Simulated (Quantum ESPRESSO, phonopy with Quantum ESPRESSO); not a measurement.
## KBr (Pm-3m): two roads to the force constants

Aim: phonons of KBr (Pm-3m) by perturbation theory and by displaced supercells.

Main program and level: Quantum ESPRESSO 7.5; DFT LDA, scalar-relativistic, plane waves, JTH PAW pseudopotentials.

### Step 1. The starting structure

Symmetry: Pm-3m, No. 221, cubic system. The conventional cell has a = 4.043 Å, b = 4.043 Å, c = 4.043 Å, α = 90.00°, β = 90.00°, γ = 90.00°. K has 8 Br at 3.50 Å nearest. Br has 8 K at 3.50 Å nearest. Farther neighbours and most contacts between anions are not listed.

Structure file:

```cif
data_structure
_symmetry_space_group_name_H-M 'Pm-3m'
_symmetry_Int_Tables_number 221
_cell_length_a 4.0435
_cell_length_b 4.0435
_cell_length_c 4.0435
_cell_angle_alpha 90.000
_cell_angle_beta 90.000
_cell_angle_gamma 90.000
_cell_volume 66.11
loop_
_atom_site_label
_atom_site_type_symbol
_atom_site_symmetry_multiplicity
_atom_site_Wyckoff_symbol
_atom_site_fract_x
_atom_site_fract_y
_atom_site_fract_z
_atom_site_occupancy
K1 K 1 a 0.00000 0.00000 0.00000 1
Br1 Br 1 b 0.50000 0.50000 0.50000 1
```

### Step 2. A first look

A cheap run with smearing and empty bands tells whether the crystal has a gap, which decides between fixed occupations and smearing later on.

Input file probe.in:

```
&control
   calculation = 'scf'
   prefix = 'x'
   outdir = './tmp'
   pseudo_dir = './pseudo'
   tprnfor = .true.
   tstress = .true.
   verbosity = 'high'
/
&system
   ibrav = 0
   nat = 2
   ntyp = 2
   ecutwfc = 40.0
   ecutrho = 200.0
   occupations = 'smearing'
   smearing = 'gaussian'
   degauss = 0.01
/
&electrons
   conv_thr = 1.0d-07
   mixing_beta = 0.7
   electron_maxstep = 100
/
ATOMIC_SPECIES
 K      39.0983  K.upf
 Br     79.9040  Br.upf
CELL_PARAMETERS angstrom
     4.043499000    0.000000000    0.000000000
     0.000000000    4.043499000    0.000000000
     0.000000000    0.000000000    4.043499000
ATOMIC_POSITIONS crystal
 K      0.000000000   0.000000000   0.000000000
 Br     0.500000000   0.500000000   0.500000000
K_POINTS automatic
 4 4 4 0 0 0
```

On the command line:

```console
$ OMP_NUM_THREADS=1 mpirun -n 4 pw.x -nk 4 -in probe.in > probe.out
```

The program printed:

```text
[banners, grids, parts of the stress and lines that vanish by symmetry left out]
Program PWSCF v.7.5
     file K.upf: wavefunction(s)  3S 4S 3P 4P 0D renormalized
     file Br.upf: wavefunction(s)  4S 0S 4P 0P renormalized
[...]
kinetic-energy cutoff     =      40.0000  Ry
     charge density cutoff     =     200.0000  Ry
     scf convergence threshold =      1.0E-07
[...]
Exchange-correlation= SLA PW NOGX NOGC
                           (   1   4   0   0   0   0   0)
[...]
48 Sym. Ops., with inversion, found
[...]
(     0          1          0      )
                  (     0          0          1      )
[...]
(  0.0000000  1.0000000  0.0000000 )
                  (  0.0000000  0.0000000  1.0000000 )
[...]
(     0         -1          0      )
[...]
(  0.0000000 -1.0000000  0.0000000 )
[...]
(     0          0          1      )
                  (     1          0          0      )
[...]
( -1.0000000  0.0000000  0.0000000 )
                  (  0.0000000  1.0000000  0.0000000 )
[...]
number of k points=    10  Gaussian smearing, width (Ry)=  0.0100
[...]
End of self-consistent calculation
[...]
the Fermi energy is     2.9208 ev
!    total energy              =    -307.80994809 Ry
[...]
convergence has been achieved in   7 iterations
[...]
atom    1 type  1   force =     0.00000000    0.00000000    0.00000000
     atom    2 type  2   force =     0.00000000    0.00000000    0.00000000
[...]
Total force =     0.000000     Total SCF correction =     0.000000
[...]
total   stress  (Ry/bohr**3)                   (kbar)     P=      -25.62
[...]
XML data file, charge density, pseudopotentials, collected wavefunctions

   JOB DONE.
```

Run time: 2.7 s. Hardware: 4 MPI ranks of Intel Xeon 6975P-C (Granite Rapids), shared host.

This step gave:

* volume per atom: 33.06 Å³
* pressure: -2.562 GPa
* gap on the k-mesh: 3.464 eV

A gap of 3.5 eV opens on this mesh, so the crystal is taken as an insulator; the start stands at -2.6 GPa.

### Step 3. Relaxation

Frequencies change by per cents with a per cent of volume, so the structure is first brought to rest at this level of theory.

Input file relax.in:

```
&control
   calculation = 'vc-relax'
   prefix = 'x'
   outdir = './tmp'
   pseudo_dir = './pseudo'
   tprnfor = .true.
   tstress = .true.
   forc_conv_thr = 2.0d-05
   etot_conv_thr = 1.0d-07
   nstep = 40
/
&system
   ibrav = 0
   nat = 2
   ntyp = 2
   ecutwfc = 40.0
   ecutrho = 200.0
   occupations = 'fixed'
   nbnd = 10
/
&electrons
   conv_thr = 1.0d-11
   mixing_beta = 0.7
   electron_maxstep = 100
/
&ions
/
&cell
   press_conv_thr = 0.1
/
ATOMIC_SPECIES
 K      39.0983  K.upf
 Br     79.9040  Br.upf
CELL_PARAMETERS angstrom
     4.043499000    0.000000000    0.000000000
     0.000000000    4.043499000    0.000000000
     0.000000000    0.000000000    4.043499000
ATOMIC_POSITIONS crystal
 K      0.000000000   0.000000000   0.000000000
 Br     0.500000000   0.500000000   0.500000000
K_POINTS automatic
 6 6 6 0 0 0
```

On the command line:

```console
$ OMP_NUM_THREADS=1 mpirun -n 4 pw.x -nk 4 -in relax.in > relax.out
```

The program printed:

```text
[banners, grids, parts of the stress and lines that vanish by symmetry left out]
[banner, memory and clock lines left out]
Program PWSCF v.7.5

[...]
kinetic-energy cutoff     =      40.0000  Ry
     charge density cutoff     =     200.0000  Ry
     scf convergence threshold =      1.0E-11
[...]
energy convergence thresh.=      1.0E-07
     force convergence thresh. =      2.0E-05
     press convergence thresh. =      1.0E-01
     Exchange-correlation= SLA PW NOGX NOGC
                           (   1   4   0   0   0   0   0)
[...]
48 Sym. Ops., with inversion, found
[...]
number of k points=    20
[...]
End of self-consistent calculation
[...]
highest occupied, lowest unoccupied level (ev):     2.0195    5.4879
!    total energy              =    -307.81030547 Ry
[...]
convergence has been achieved in  14 iterations
[...]
atom    1 type  1   force =     0.00000000    0.00000000    0.00000000
     atom    2 type  2   force =     0.00000000    0.00000000    0.00000000
     Total force =     0.000000     Total SCF correction =     0.000000
[...]
total   stress  (Ry/bohr**3)                   (kbar)     P=      -25.99
[...]
number of bfgs steps    =   0
[...]
CELL_PARAMETERS (angstrom)
[...]
ATOMIC_POSITIONS (crystal)
K                0.0000000000        0.0000000000        0.0000000000
Br               0.5000000000        0.5000000000        0.5000000000
[...]
New effective cutoffs (rho, wfc):  200.56   40.34
[...]
End of self-consistent calculation
[...]
highest occupied, lowest unoccupied level (ev):     2.1256    5.6325
!    total energy              =    -307.81131890 Ry
[...]
convergence has been achieved in  11 iterations
[...]
atom    1 type  1   force =     0.00000000    0.00000000    0.00000000
     atom    2 type  2   force =     0.00000000    0.00000000    0.00000000
     Total force =     0.000000     Total SCF correction =     0.000000
[...]
total   stress  (Ry/bohr**3)                   (kbar)     P=      -24.64
[...]
number of bfgs steps    =   1
[...]
WARNING: bfgs curvature condition failed, Theta= 0.851
[...]
CELL_PARAMETERS (angstrom)
[...]
ATOMIC_POSITIONS (crystal)
K                0.0000000000        0.0000000000        0.0000000000
Br               0.5000000000        0.5000000000        0.5000000000
[...]
New effective cutoffs (rho, wfc):  203.25   40.89
[...]
End of self-consistent calculation
[...]
highest occupied, lowest unoccupied level (ev):     2.2892    5.8561
!    total energy              =    -307.81271616 Ry
[...]
convergence has been achieved in  12 iterations
[...]
atom    1 type  1   force =     0.00000000    0.00000000    0.00000000
     atom    2 type  2   force =     0.00000000    0.00000000    0.00000000
     Total force =     0.000000     Total SCF correction =     0.000000
[...]
total   stress  (Ry/bohr**3)                   (kbar)     P=      -22.38
[...]
number of bfgs steps    =   2
[...]
CELL_PARAMETERS (angstrom)
[...]
ATOMIC_POSITIONS (crystal)
[...]
New effective cutoffs (rho, wfc):  207.40   41.72
[...]
End of self-consistent calculation
[...]
convergence has been achieved in  17 iterations
[...]
atom    1 type  1   force =     0.00000000    0.00000000    0.00000000
     atom    2 type  2   force =     0.00000000    0.00000000    0.00000000
     Total force =     0.000000     Total SCF correction =     0.000000
[...]
total   stress  (Ry/bohr**3)                   (kbar)     P=        2.88
[...]
number of bfgs steps    =   5
[...]
New effective cutoffs (rho, wfc):  221.08   44.47
[...]
highest occupied, lowest unoccupied level (ev):     3.4194    7.4251
!    total energy              =    -307.81717483 Ry
[...]
convergence has been achieved in  14 iterations
[...]
atom    1 type  1   force =     0.00000000    0.00000000    0.00000000
     atom    2 type  2   force =     0.00000000    0.00000000    0.00000000
     Total force =     0.000000     Total SCF correction =     0.000000
[...]
total   stress  (Ry/bohr**3)                   (kbar)     P=       -0.30
[...]
number of bfgs steps    =   6
[...]
New effective cutoffs (rho, wfc):  221.26   44.51
[...]
highest occupied, lowest unoccupied level (ev):     3.4310    7.4414
!    total energy              =    -307.81717530 Ry
[...]
convergence has been achieved in  12 iterations
[...]
atom    1 type  1   force =     0.00000000    0.00000000    0.00000000
     atom    2 type  2   force =     0.00000000    0.00000000    0.00000000
     Total force =     0.000000     Total SCF correction =     0.000000
[...]
total   stress  (Ry/bohr**3)                   (kbar)     P=       -0.01
[...]
number of bfgs steps    =   7
[...]
small trust_radius: resetting bfgs history
[...]
CELL_PARAMETERS (angstrom)
[...]
ATOMIC_POSITIONS (crystal)
[...]
New effective cutoffs (rho, wfc):  221.26   44.51
[...]
End of self-consistent calculation
[...]
highest occupied, lowest unoccupied level (ev):     3.4310    7.4415
!    total energy              =    -307.81717530 Ry
[...]
convergence has been achieved in   4 iterations
[...]
atom    1 type  1   force =     0.00000000    0.00000000    0.00000000
     atom    2 type  2   force =     0.00000000    0.00000000    0.00000000
     Total force =     0.000000     Total SCF correction =     0.000000
[...]
total   stress  (Ry/bohr**3)                   (kbar)     P=       -0.01
[...]
bfgs converged in   9 scf cycles and   8 bfgs steps
[...]
End of BFGS Geometry Optimization
     Final enthalpy           =    -307.8171753022 Ry
     File ./tmp/x.bfgs deleted, as requested
[...]
CELL_PARAMETERS (angstrom)
[...]
ATOMIC_POSITIONS (crystal)
K                0.0000000000        0.0000000000        0.0000000000
Br               0.5000000000        0.5000000000        0.5000000000
[...]
Final scf calculation at the relaxed structure.
[...]
kinetic-energy cutoff     =      40.0000  Ry
     charge density cutoff     =     200.0000  Ry
     scf convergence threshold =      1.0E-13
[...]
press convergence thresh. =      1.0E-01
     Exchange-correlation= SLA PW NOGX NOGC
                           (   1   4   0   0   0   0   0)
[...]
48 Sym. Ops., with inversion, found
[...]
number of k points=    20
[...]
c_bands:  1 eigenvalues not converged
     c_bands:  1 eigenvalues not converged
[...]
End of self-consistent calculation
[...]
highest occupied, lowest unoccupied level (ev):     3.4311    7.4414
!    total energy              =    -307.81711732 Ry
[...]
convergence has been achieved in  21 iterations
[...]
atom    1 type  1   force =     0.00000000    0.00000000    0.00000000
     atom    2 type  2   force =     0.00000000    0.00000000    0.00000000
     Total force =     0.000000     Total SCF correction =     0.000000
[...]
total   stress  (Ry/bohr**3)                   (kbar)     P=        0.10
[...]
XML data file, charge density, pseudopotentials, collected wavefunctions
```

Elapsed: 19 s, on 4 MPI ranks; 74 s of CPU time.

Relaxation path:

```csv
step,energy less that of the first step (eV),largest force (eV/Å),pressure (GPa),volume (Å³)
1,0.0000,0.0000,-2.60,66.11
2,-0.0138,0.0000,-2.46,65.24
3,-0.0328,0.0000,-2.24,63.94
4,-0.0572,0.0000,-1.84,62.04
5,-0.0830,0.0000,-1.08,59.25
6,-0.0929,0.0000,0.29,55.65
7,-0.0935,0.0000,-0.03,56.37
8,-0.0935,0.0000,0.00,56.30
9,-0.0935,0.0000,0.00,56.30
10,-0.0927,0.0000,0.01,56.30
```

```csv
"conventional cell, symmetrised",before,after,change
a (Å),4.043,3.833,-5.2 %
b (Å),4.043,3.833,-5.2 %
c (Å),4.043,3.833,-5.2 %
volume (Å³/atom),33.06,28.15,-14.8 %
```

The relaxed structure:

```
K Br
1.0
     3.83270    0.00000    0.00000
     0.00000    3.83270    0.00000
     0.00000    0.00000    3.83270
K Br
1 1
Direct
  0.00000 0.00000 0.00000
  0.50000 0.50000 0.50000
```

The last row of the table of steps is pw.x's closing run on a basis chosen anew for the final cell, so its energy can jump.

This step gave:

- volume per atom: 28.15 Å³
- pressure: 0.01 GPa
- gap on the k-mesh: 4.010 eV

The volume changes by -14.8 % from the cell with which this run began.

### Step 4. Ground state

The response is built on this ground state, so it is converged far tighter than an energy would need. With a gap, occupations are fixed, which also allows the response to an electric field.

Input file scf.in:

```
&control
   calculation = 'scf'
   prefix = 'x'
   outdir = './tmp'
   pseudo_dir = './pseudo'
   tprnfor = .true.
   tstress = .true.
/
&system
   ibrav = 0
   nat = 2
   ntyp = 2
   ecutwfc = 40.0
   ecutrho = 200.0
   occupations = 'fixed'
   nbnd = 10
/
&electrons
   conv_thr = 1.0d-12
   mixing_beta = 0.7
   electron_maxstep = 100
/
ATOMIC_SPECIES
 K      39.0983  K.upf
 Br     79.9040  Br.upf
CELL_PARAMETERS angstrom
     3.832695649    0.000000000    0.000000000
     0.000000000    3.832695649    0.000000000
     0.000000000    0.000000000    3.832695649
ATOMIC_POSITIONS crystal
 K      0.000000000   0.000000000   0.000000000
 Br     0.500000000   0.500000000   0.500000000
K_POINTS automatic
 6 6 6 0 0 0
```

On the command line:

```console
$ OMP_NUM_THREADS=1 mpirun -n 4 pw.x -nk 4 -in scf.in > scf.out
```

The program printed:

```text
[banners, grids, parts of the stress and lines that vanish by symmetry left out]
[banner, memory and clock lines left out]
Program PWSCF v.7.5

[...]
kinetic-energy cutoff     =      40.0000  Ry
     charge density cutoff     =     200.0000  Ry
     scf convergence threshold =      1.0E-12
[...]
Exchange-correlation= SLA PW NOGX NOGC
                           (   1   4   0   0   0   0   0)
[...]
48 Sym. Ops., with inversion, found
[...]
number of k points=    20
[...]
End of self-consistent calculation
[...]
highest occupied, lowest unoccupied level (ev):     3.4311    7.4414
!    total energy              =    -307.81711732 Ry
[...]
convergence has been achieved in  22 iterations
[...]
atom    1 type  1   force =     0.00000000    0.00000000    0.00000000
     atom    2 type  2   force =     0.00000000    0.00000000    0.00000000
     Total force =     0.000000     Total SCF correction =     0.000000
[...]
total   stress  (Ry/bohr**3)                   (kbar)     P=        0.10
[...]
XML data file, charge density, pseudopotentials, collected wavefunctions
```

Wall time 4.1 s (4 MPI ranks); 15 s of CPU time.

The cell stands at 0.01 GPa, close enough for phonons.

[end of part 1 of 4]

[Host names and launcher messages were left out of these logs when they were recorded.]

[Logs are printed without paths, hosts, clocks, repeated set-up lines and the standing remarks that a program may print on its own settings, such as how far it seeks lower states.]

[Hosts, paths, dates, database ids (printed as entryN), source tags and the programs' standing remarks are cut or masked in the printed files.]
